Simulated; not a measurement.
# Lattice dynamics of Be2C (Fm-3m), part 2 of 2

Wanted: phonon frequencies of Be2C (Fm-3m) and what follows from them.

DFT LDA, scalar-relativistic, plane waves, PAW; PAW set soft_1.

So far. Step 4 (Tight relaxation): The forces vanish by symmetry and the pressure is 0.003 GPa, within the tolerances set. The cell now holds 6.48 Å³/atom. Step 5 (Zone-centre response): Before it was imposed, the acoustic sum rule was missed by 4.0e-5 eV/Å² and the charge sum rule by 3.3e-4 e. Small misses are needed for a sound result but don't prove that mesh and cutoff are converged. The lowest optical mode is real, 675 cm⁻¹. The relaxed cell has a = 4.268 Å (conventional setting).

The database entry behind the starting cell differs from later determinations by our own check (0.1 to 0.3 % short, probably kX units), so it need not match the best structure at ambient conditions.

## (6) Phonons on a q mesh

Stability and thermal properties need the whole zone. Linear response on a 4×4×4 q mesh gives force constants as far as a supercell of that size would, and the tensors from the zone-centre run are typed in so that the long-range dipole term is interpolated apart.

Contents of input.yaml:

```yaml
crystal:
  lattice:
    - [0.0, 2.1338466419, 2.1338466419]
    - [2.1338466419, 0.0, 2.1338466419]
    - [2.1338466419, 2.1338466419, 0.0]
  atoms:
    - { symbol: Be, position: [0.25, 0.25, 0.25] }
    - { symbol: Be, position: [0.75, 0.75, 0.75] }
    - { symbol: C, position: [0.0, 0.0, 0.0] }
kpoints:
  mp_grid: { grid: [12, 12, 12] }
hamiltonian:
  xc: lda
  pseudopotentials: { kind: paw, paw: { folder: soft_1 }, xc_functional: pbe }
scf:
  occupations: { method: fixed }
output:
  eigenvalues: true
phonons:
  method: dfpt
  qmesh: [4, 4, 4]
  temperatures: { t_max: 1000, t_step: 50 }
  qpath:
    path:
      - [[0.0, 0.0, 0.0], [0.5, 0.0, 0.5], [0.625, 0.25, 0.625]]
      - [[0.375, 0.375, 0.75], [0.0, 0.0, 0.0], [0.5, 0.5, 0.5], [0.5, 0.25, 0.75], [0.5, 0.0, 0.5]]
    npoints: 10
  non_analytic_term:
    high_frequency_dielectric_tensor: [[6.8374, 0.0, 0.0], [0.0, 6.8374, 0.0], [0.0, 0.0, 6.8374]]
    born_effective_charges:
      - { species: Be, tensor: [[1.52, 0.0, 0.0], [0.0, 1.52, 0.0], [0.0, 0.0, 1.52]] }
      - { species: Be, tensor: [[1.52, 0.0, 0.0], [0.0, 1.52, 0.0], [0.0, 0.0, 1.52]] }
      - { species: C, tensor: [[-3.0401, 0.0, 0.0], [0.0, -3.0401, 0.0], [0.0, 0.0, -3.0401]] }
    source: "zone-centre run at this cell"
```

Run with:

```sh
$ dft run input.yaml --threads 4 --pin off --max-ram 10240MiB --backend cpu --events-out ev --progress --plain --runs-dir out
```

Numbers of over 12 decimals in the logs are rounded to 6 here.

Log:

```text
Warning: phonons: the dynamical matrix that this run interpolates holds no multipole term above the dipole-dipole one, and a site of this crystal is no centre of inversion, so its interpolated transverse optical and acoustic branches and sound speeds can stay off near Gamma, and the density of states and the thermodynamics with them. What a run solves at a wave vector of phonons.qpoints, Gamma apart, where the deck admits one, is free of this, and under fd what a larger phonons.supercell samples
[...]
Crystal: 3 atoms, lattice volume = 19.432 Å³
Basis set: ecut = 420 eV, 339 PW (Γ), exchange–correlation on 48×48×48 points (8 copies of the dense FFT grid, shifted against one another)
Bands: 8, of which v1, the nominal top of the filled ones, is band 4 counted from 1 (3 counted from 0)
Symmetry: 48 space group operations
k-points: 72 of 1728
[...]
SCF iter   1: F=—  HF=-421.127049 eV  |F-HF|=—  |Δ(HF+E_count)|=         —  Δρ=9.77e-2  dr2=2.41e0  ethr=3.10e-3  ⟨swp⟩=4.8  Hψ=3836  notcnv=0  defer=50
[...]
SCF iter   8: F=-420.362094 eV  HF=-420.362094 eV  |F-HF|=1.14e-13  |Δ(HF+E_count)|=  4.95e-12  Δρ=7.30e-8  dr2=2.99e-13  ethr=1.00e-12  ⟨swp⟩=5.5  Hψ=2341  notcnv=0
SCF 1 converged in 8 iterations: F = -420.362094 eV  dr2 = 2.99e-13
[...]
DFPT response loops at q = (0, 0, 0) (fractional): preconditioner auto → none (the input reference at scf.mixing.eps_inf says where Resta's filter doesn't serve); β = 0.50; Broyden in place of MSR1
[...]
SCF converged after 8 iterations
Free energy (F): -420.362094 eV
[...]
Internal energy: -420.362094 eV  (E = F + TS)
E sigma→0 (E₀):  -420.362094 eV
Fermi energy:    9.864819 eV
[...]
--- Band table (eV; the first three rows and the last of 72) ---
[...]
--- Phonons (Γ-DFPT): 2 representative perturbations + reference (Σ response iterations 7) ---
  ASR residual: 4.342e-5 → 0.000e0 eV/Å²; symmetrization residual: 8.466e-8 eV/Å²
  ASR residual per site (eV/Å²): 2.62e-7 2.62e-7 4.34e-5
  Γ frequencies (cm⁻¹): 0.00 0.00 0.00 674.95 674.95 674.95 722.30 722.30 722.30
--- Phonons (arbitrary-q DFPT): 8 irreducible q on the 4×4×4 mesh ---
  q = [0.0000, 0.0000, 0.0000] (star 1, of the zone-centre solve; hermiticity 1.40e-8, symmetrization 2.94e-15): -0.00 0.00 0.00 674.95 674.95 674.95 722.30 722.30 722.30
  q = [0.0000, 0.0000, 0.2500] (star 8, 2 solved perturbations on 936 of 1728 k-point pairs; hermiticity 1.22e-8, symmetrization 9.72e-15): 304.62 304.62 449.14 671.93 671.93 694.09 694.09 722.18 946.76
[...]
q = [0.0000, 0.2500, 0.2500] (star 6, 4 solved perturbations in 1608 linear systems a pass and spin channel, the states on 510 of 1728 k-point pairs; hermiticity 9.94e-9, symmetrization 4.04e-15): 305.78 305.78 549.79 601.43 670.91 670.91 731.66 731.66 984.52
[...]
sum rule: each row above includes the acoustic sum rule's correction from the zone centre's row sums; it moved no ω² by more than (0.99 cm⁻¹)²
  mesh force constants: q→R imaginary residual 3.72e-18; ASR residual 4.342e-5 → 0.000e0 eV/Å²; symmetrization residual 1.776e-14 eV/Å²
  interpolated dispersion: 63 rows × 9 modes
  density of states and harmonic sums: on the 28×28×28 q-mesh, interpolated from the force constants of a 4×4×4 supercell (with the dipole–dipole term of supplied tensors)
  largest difference from the sums on the solved wave vectors: F 6.56e-3 eV, S 1.07e-5 and C_V 3.93e-6 eV/K
  zero-point energy: 0.357042 eV/cell   skipped modes (ω ≤ 0): 3   left out of the sums: 1.52e-5 of the cell's modes: C_V's classical limit lies that fraction below 3 k_B per atom; for a crystal, a wire or a layer, F and S can be off by more, and a phonons.interpolated_qmesh denser along its periods is the remedy for the sampling
```

It took 43 s on 4 threads of Intel Xeon Platinum 8488C (Sapphire Rapids), shared host; peak memory 1.1 GiB; 2.6 min of CPU time.

This step gave:

```yaml
sum_rule_residual_before_enforcement: 4.34e-5 eV/Å²
lowest_frequency_on_the_path: 0 cm⁻¹
highest_frequency_on_the_path_or_at_a_solved_wavevector: 990.5 cm⁻¹
mean_frequency: 640 cm⁻¹
debye_temperature_second_moment: 1228 K
logarithmic_mean_frequency: 615 cm⁻¹
lowest_mode_on_the_q_mesh_acoustic_modes_at_gamma_apart: 304.6 cm⁻¹
zero_point_energy_per_atom: 119.0 meV
heat_capacity_at_300_k: 12.26 J/(mol atoms K)
vibrational_entropy_at_300_k: 6.049 J/(mol atoms K)
```

Frequencies (cm⁻¹) solved at each irreducible wavevector; negative means imaginary. Frequencies by wavevector, by row:

```csv
q in reciprocal lattice units,star,mode 1,mode 2,mode 3,mode 4,mode 5,mode 6,mode 7,mode 8,mode 9
0 0 0,1,0,0,0,675,675,675,722.3,722.3,722.3
0 0 0.25,8,304.6,304.6,449.1,671.9,671.9,694.1,694.1,722.2,946.8
0 0 -0.5,4,431.8,431.8,627.4,627.4,652.8,701.6,701.6,817.5,821.5
0 0.25 0.25,6,305.8,305.8,549.8,601.4,670.9,670.9,731.7,731.7,984.5
0 0.25 -0.5,24,431.1,473.2,513.7,623.5,678.3,735.7,737,759.7,912.7
0 0.25 -0.25,12,394.6,490.7,563.7,614.8,634.4,717.6,718.7,764.3,903.7
0 -0.5 -0.5,3,427.4,427.4,446.7,627.5,627.5,756.7,756.7,803.2,978.1
0.25 -0.5 -0.25,6,411.9,467.7,601.6,601.6,675,751,751,831.8,845.9
```

Interpolated from a 4×4×4 q mesh, with the LO-TO term (at Γ the limit along the path; where Γ stands inside the path, tables give the limit on arrival). The phonon branches at the labelled points (cm⁻¹):

```
    point  branch 1  branch 2  branch 3  branch 4  branch 5  branch 6  branch 7  branch 8  branch 9
        Γ         0         0         0       675       675       722       722       722       965
  halfway       306       306       550       601       671       671       732       732       984
        X       427       427       447       628       628       757       757       803       978
  halfway       432       440       463       619       662       750       754       798       956
        U       433       472       512       595       725       738       747       781       905
jump to K       433       472       512       595       725       738       747       781       905
  halfway       333       399       513       617       668       705       707       741       934
        Γ         0         0         0       675       675       722       722       722       965
  halfway       305       305       449       672       672       694       694       722       947
        L       432       432       627       627       653       702       702       818       822
  halfway       456       468       562       621       672       681       767       805       854
        W       412       468       602       602       675       751       751       832       846
  halfway       417       460       487       649       652       733       772       792       934
        X       427       427       447       628       628       757       757       803       978
```

The phonon branches as a text plot (rows in cm⁻¹):

```
    970 |***************          **********                   **
    929 |               **     ***          ***              **
    887 |                 *****                *            *
    846 |                                       *  *********
    805 |           ******                       ********  ******
    764 |         **************               **    ************
    722 |*********       **********************   ***   *  ****
    681 |*********     **   *   *****************************
    640 |    ** ********     *** *            *****   *    ******
    598 |      *        *** *  **             *   **** *****
    557 |      **          ****                      ****
    516 |        *       ****** *            *              **
    475 |    **   ***  ****    *                    ***********
    433 |           *********    *          *   *****  ***  *****
    392 |        ***         ****             **          **
    351 |   *   *               ****       * *
    310 |      *                            *
    268 |    **                  ***      **
    227 |  *                      ***
    186 |   *                       *    **
    144 |  *                        *    *
    103 | *                          *  *
     62 | *                          *  *
     21 |*                            **
         Γ           X  U|K            Γ         L        W     X
```

The phonon density of states has structure finer than the step of the table below, so its rows give means over 50 cm⁻¹, whole bins alone (the curve runs from 5 to 995 cm⁻¹). Peaks (cm⁻¹: height): 425.0: 0.0224, 475.0: 0.0197, 565.0: 0.0144, 665.0: 0.0413, 725.0: 0.0395, 955.0: 0.00924.

Tetrahedra on a 28×28×28 mesh, mean over bins of 10 cm-1. Interpolated from a 4×4×4 q mesh. The phonon density of states by wavenumber; means over each step:

wavenumber (cm⁻¹), phonon density of states (1/cm⁻¹/cell) and a bar:
```
       50     0.0000 
      100     0.0002 
      150     0.0004 
      200     0.0008 #
      250     0.0014 #
      300     0.0025 ##
      350     0.0045 ####
      400     0.0115 ###########
      450     0.0164 ################
      500     0.0096 ##########
      550     0.0103 ##########
      600     0.0127 #############
      650     0.0239 ########################
      700     0.0300 ##############################
      750     0.0264 ##########################
      800     0.0093 #########
      850     0.0040 ####
      900     0.0075 #######
      950     0.0078 ########
```

The partial phonon density of states has structure finer than the step of the table below, so its rows give means over 25 cm⁻¹, whole bins alone (the curve runs from -10 to 1030 cm⁻¹). Peaks (cm⁻¹: height): Be 421.9: 0.0174, 467.7: 0.0154, 559.3: 0.0101, 670.6: 0.0172, 729.5: 0.0252, 873.5: 0.00635; C 435.0: 0.00305, 670.6: 0.0186, 952.0: 0.00366.

Phonopy on the run's constants, 21x21x21 mesh, Gaussian sigma 7.4 cm-1. Interpolated from a 4×4×4 q mesh. Table of partial phonon density of states by wavenumber; means over each step; values in 1/cm⁻¹/cell:

```
wavenumber (cm⁻¹)       Be        C
               25        0        0
               50   2.7e-5   2.0e-5
               75   6.0e-5   4.0e-5
              100   1.1e-4   7.4e-5
              125   1.8e-4   1.2e-4
              150   2.3e-4   1.5e-4
              175   4.2e-4   2.7e-4
              200   4.3e-4   2.5e-4
              225   7.8e-4   4.6e-4
              250   8.3e-4   4.6e-4
              275  0.00134   7.2e-4
              300  0.00157   7.7e-4
              325  0.00230  0.00107
              350  0.00317  0.00129
              375  0.00455  0.00158
              400  0.00838  0.00210
              425   0.0157  0.00253
              450   0.0120  0.00268
              475   0.0137  0.00246
              500  0.00728  0.00138
              525  0.00622  0.00108
              550  0.00861  0.00180
              575  0.00818  0.00208
              600  0.00929  0.00316
              625   0.0114  0.00586
              650   0.0118  0.00971
              675   0.0148   0.0160
              700   0.0160   0.0142
              725   0.0223   0.0124
              750   0.0165  0.00900
              775  0.00866  0.00793
              800  0.00521  0.00451
              825  0.00161   6.4e-4
              850  0.00278   8.6e-4
              875  0.00585  0.00200
              900  0.00491  0.00229
              925  0.00472  0.00272
              950  0.00492  0.00344
              975  0.00291  0.00173
             1000   3.0e-4   1.4e-4
```

Harmonic thermodynamic functions per atom, from the density of states. Interpolated from a 4×4×4 q mesh. Thermodynamic functions, by row:

```csv
T (K),F_vib (meV/atom),S (J/mol-atom/K),C_V (J/mol-atom/K)
0,119,0,0
50,119,0.018,0.062
100,119,0.23,0.862
200,117.9,2.303,6.338
300,113.6,6.049,12.26
400,105.2,10.17,16.28
500,92.59,14.1,18.81
600,76.09,17.68,20.43
700,56.06,20.91,21.5
800,32.85,23.84,22.24
900,6.75,26.49,22.77
1000,-21.98,28.91,23.16
```

Harmonic mean-square displacement, third of the trace. Interpolated from a 4×4×4 q mesh. Mean square displacements, by row:

| T (K) | Be1 U_eq (Å²) | Be2 U_eq (Å²) | C3 U_eq (Å²) |
| --- | --- | --- | --- |
| 0 | 0.00329 | 0.00329 | 0.00227 |
| 100 | 0.00334 | 0.00334 | 0.00231 |
| 300 | 0.0041 | 0.0041 | 0.00279 |
| 600 | 0.0063 | 0.0063 | 0.00419 |

Symmetry leaves 8 wavevectors to solve. The lowest mode among them, the acoustic zeros apart, lies at q = (0, 0, 0.25) and is real, 305 cm⁻¹.

## (7) Isotope substitution

An isotope changes the mass and not the force constants, so no new electronic calculation is needed; the shifts show which modes move this element.

The same force constants with the mass of C changed from 12.011 to 13.003 u (phonopy, no LO-TO term). Both lists are sorted by frequency; levels can cross, so a row need not hold one and the same mode. Modes under 3 cm⁻¹ are left out. Isotope shifts, by row:

```
          q  rank  natural mass (cm⁻¹)  changed mass (cm⁻¹)
      0 0 0     4                  675                659.3
      0 0 0     5                  675                659.3
      0 0 0     6                  675                659.3
      0 0 0     7                722.3                722.3
      0 0 0     8                722.3                722.3
      0 0 0     9                722.3                722.3
   0 0 0.25     1                304.6                299.5
   0 0 0.25     2                304.6                299.5
   0 0 0.25     3                449.1                442.5
   0 0 0.25     4                671.9                664.5
   0 0 0.25     5                671.9                664.5
   0 0 0.25     6                694.1                686.1
   0 0 0.25     7                694.1                686.1
   0 0 0.25     8                722.2                719.4
   0 0 0.25     9                946.8                927.1
   0 0 -0.5     1                431.8                423.1
   0 0 -0.5     2                431.8                423.1
   0 0 -0.5     3                627.4                627.4
   0 0 -0.5     4                627.4                627.4
   0 0 -0.5     5                652.8                650.7
   0 0 -0.5     6                701.6                688.2
   0 0 -0.5     7                701.6                688.2
   0 0 -0.5     8                817.5                  792
   0 0 -0.5     9                821.5                817.5
0 0.25 0.25     1                305.8                302.7
0 0.25 0.25     2                305.8                302.7
0 0.25 0.25     3                549.8                537.8
0 0.25 0.25     4                601.4                601.4
0 0.25 0.25     5                670.9                653.1
0 0.25 0.25     6                670.9                653.1
0 0.25 0.25     7                731.7                729.8
0 0.25 0.25     8                731.7                729.8
0 0.25 0.25     9                984.5                967.4
```

A mode of this element alone would shift by -3.89 %. The highest zone-centre frequency without the field goes from 722.3 to 722.3 cm⁻¹ (+0.0 %). The product of the frequency ratios over all optical modes at Γ is 0.932; the product rule, (m/m′)^(3k/2) (M′/M)^(3/2) with k = 1 such atoms and M the mass of the cell, gives 0.932.

## (8) Results

```
space group after relaxation (within 0.01 Å)            : Fm-3m
volume per atom                                         : 6.48 Å³
gap on the k-mesh                                       : 1.21 eV
highest optical mode at the zone centre (no LO-TO term) : 722 cm⁻¹
top of the zone-centre spectrum with the field          : 965 cm⁻¹
lowest optical zone-centre mode                         : 675 cm⁻¹
mean high-frequency dielectric constant                 : 6.84
mean static dielectric constant                         : 14.0
largest Born charge (third of the trace)                : -3.04 e
lowest mode on the q mesh (acoustic modes at Γ apart)   : 305 cm⁻¹
highest frequency on the path or at a solved wavevector : 990 cm⁻¹
zero-point energy per atom                              : 119 meV
heat capacity at 300 K                                  : 12.3 J/(mol atoms K)
vibrational entropy at 300 K                            : 6.05 J/(mol atoms K)
Debye temperature (second moment)                       : 1228 K
imaginary modes on the 4×4×4 q mesh                     : none
```

In words: The structure is a minimum as far as tested: no mode is imaginary at the 8 irreducible wavevectors of the 4×4×4 mesh, and the softest away from the acoustic zeros lies at 305 cm⁻¹. Without the field, the optical modes at Γ span 675 to 722 cm⁻¹. The highest mode in this list at Γ, 722.3 cm⁻¹, is mostly motion of Be (100 % of the kinetic energy). With the macroscopic field of the longitudinal modes the top of the zone-centre spectrum lies at 965 cm⁻¹, against 722 cm⁻¹ without it. Lattice motion raises the mean dielectric constant from 6.837 to 13.96. The strongest infrared line is at 675 cm⁻¹. Averaged over orientations, the strongest Raman line at 532 nm and 300 K is at 722 cm⁻¹. The tensors are the static, non-resonant ones, while 532 nm light (2.33 eV) lies above the computed gap. The program warns that the interpolation holds no quadrupole term, so branches close to Γ can be off in this crystal. The PAW files were made for PBE and serve the other functionals too. These are harmonic frequencies at zero temperature: anharmonic shifts, linewidths and thermal expansion are left out.

[Logs are printed without paths, hosts, clocks, repeated set-up lines and the standing remarks that a program may print on its own settings, such as how far it seeks lower states.]

[Hosts, paths, dates, database ids (printed as entryN), source tags and the programs' standing remarks are cut or masked in the printed files.]
